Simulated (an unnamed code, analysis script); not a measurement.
# Calculated records

```json
{"subject": "LiCoI3: energy against the total moment", "lattice_ang": [[4.1379, 0.0, 0.0], [0.0, 4.1379, 0.0], [0.0, 0.0, 4.6504]], "atoms": [["Li", 0.5, 0.5, 0.5], ["Co", 0.0, 0.0, 0.0], ["I", 0.0, 0.0, 0.5], ["I", 0.0, 0.5, 0.0], ["I", 0.5, 0.0, 0.0]], "method": "PBEsol with U = 3.5 eV on Co d (ortho-atomic projectors), PAW set soft_1 (files made for PBE); collinear runs at fixed total moment and in a field on the spins (and 4 further levels or steps)", "program": "unnamed code and analysis script 1", "settings_of_one_run": "cutoff 420 eV, 9×9×8 k-mesh, Fermi-Dirac occupations, smearing width 0.1 eV", "notes": "The structure was built from a prototype and need not be the compound’s stable phase. The program’s warnings: filled band counts differ across k points.", "results": {"state_of_the_free_run": "non-magnetic", "net_moment_of_the_free_run": "0 μB", "energy_of_the_free_run_from_the_state_without_spin": "0 meV a cell", "lowest_of_the_fixed_moments_tried": "M = 0 μB, 0 meV", "dm_db_between_0_and_100_t": "0.186 μB a cell per 1000 T"}}
```

Wall times in the study that this comes from, which may hold more runs than are used here (unnamed code, SCF, LiCoI3, 5 atoms, cutoff 420 eV), on shared hosts:

| level | k-mesh | hardware | runs | wall time |
| --- | --- | --- | --- | --- |
| PBEsol+U, spin-polarised | 4×4×4 | 2 threads of Arm Neoverse V2 | 1 | 14 s |
| PBEsol+U, spin-polarised | 9×9×8 | 2 threads of Arm Neoverse V2 | 1 | 1.7 min |
| PBEsol+U | 9×9×8 | 1 thread of Arm Neoverse V2 | 2 | 18 to 21 s each |
| PBEsol+U, spin-polarised | 9×9×8 | 1 thread of Arm Neoverse V2 | 16 | 38 s to 7.2 min each |

[Logs and program files are shortened in this print: banners, set-up blocks, solver, clock and traceback lines can be left out without a mark of their own.]

[Logs are printed without paths, hosts, clocks, repeated set-up lines and the standing remarks that a program may print on its own settings, such as how far it seeks lower states.]

[Hosts, paths, dates, database ids (printed as entryN), source tags and the programs' standing remarks are cut or masked in the printed files.]
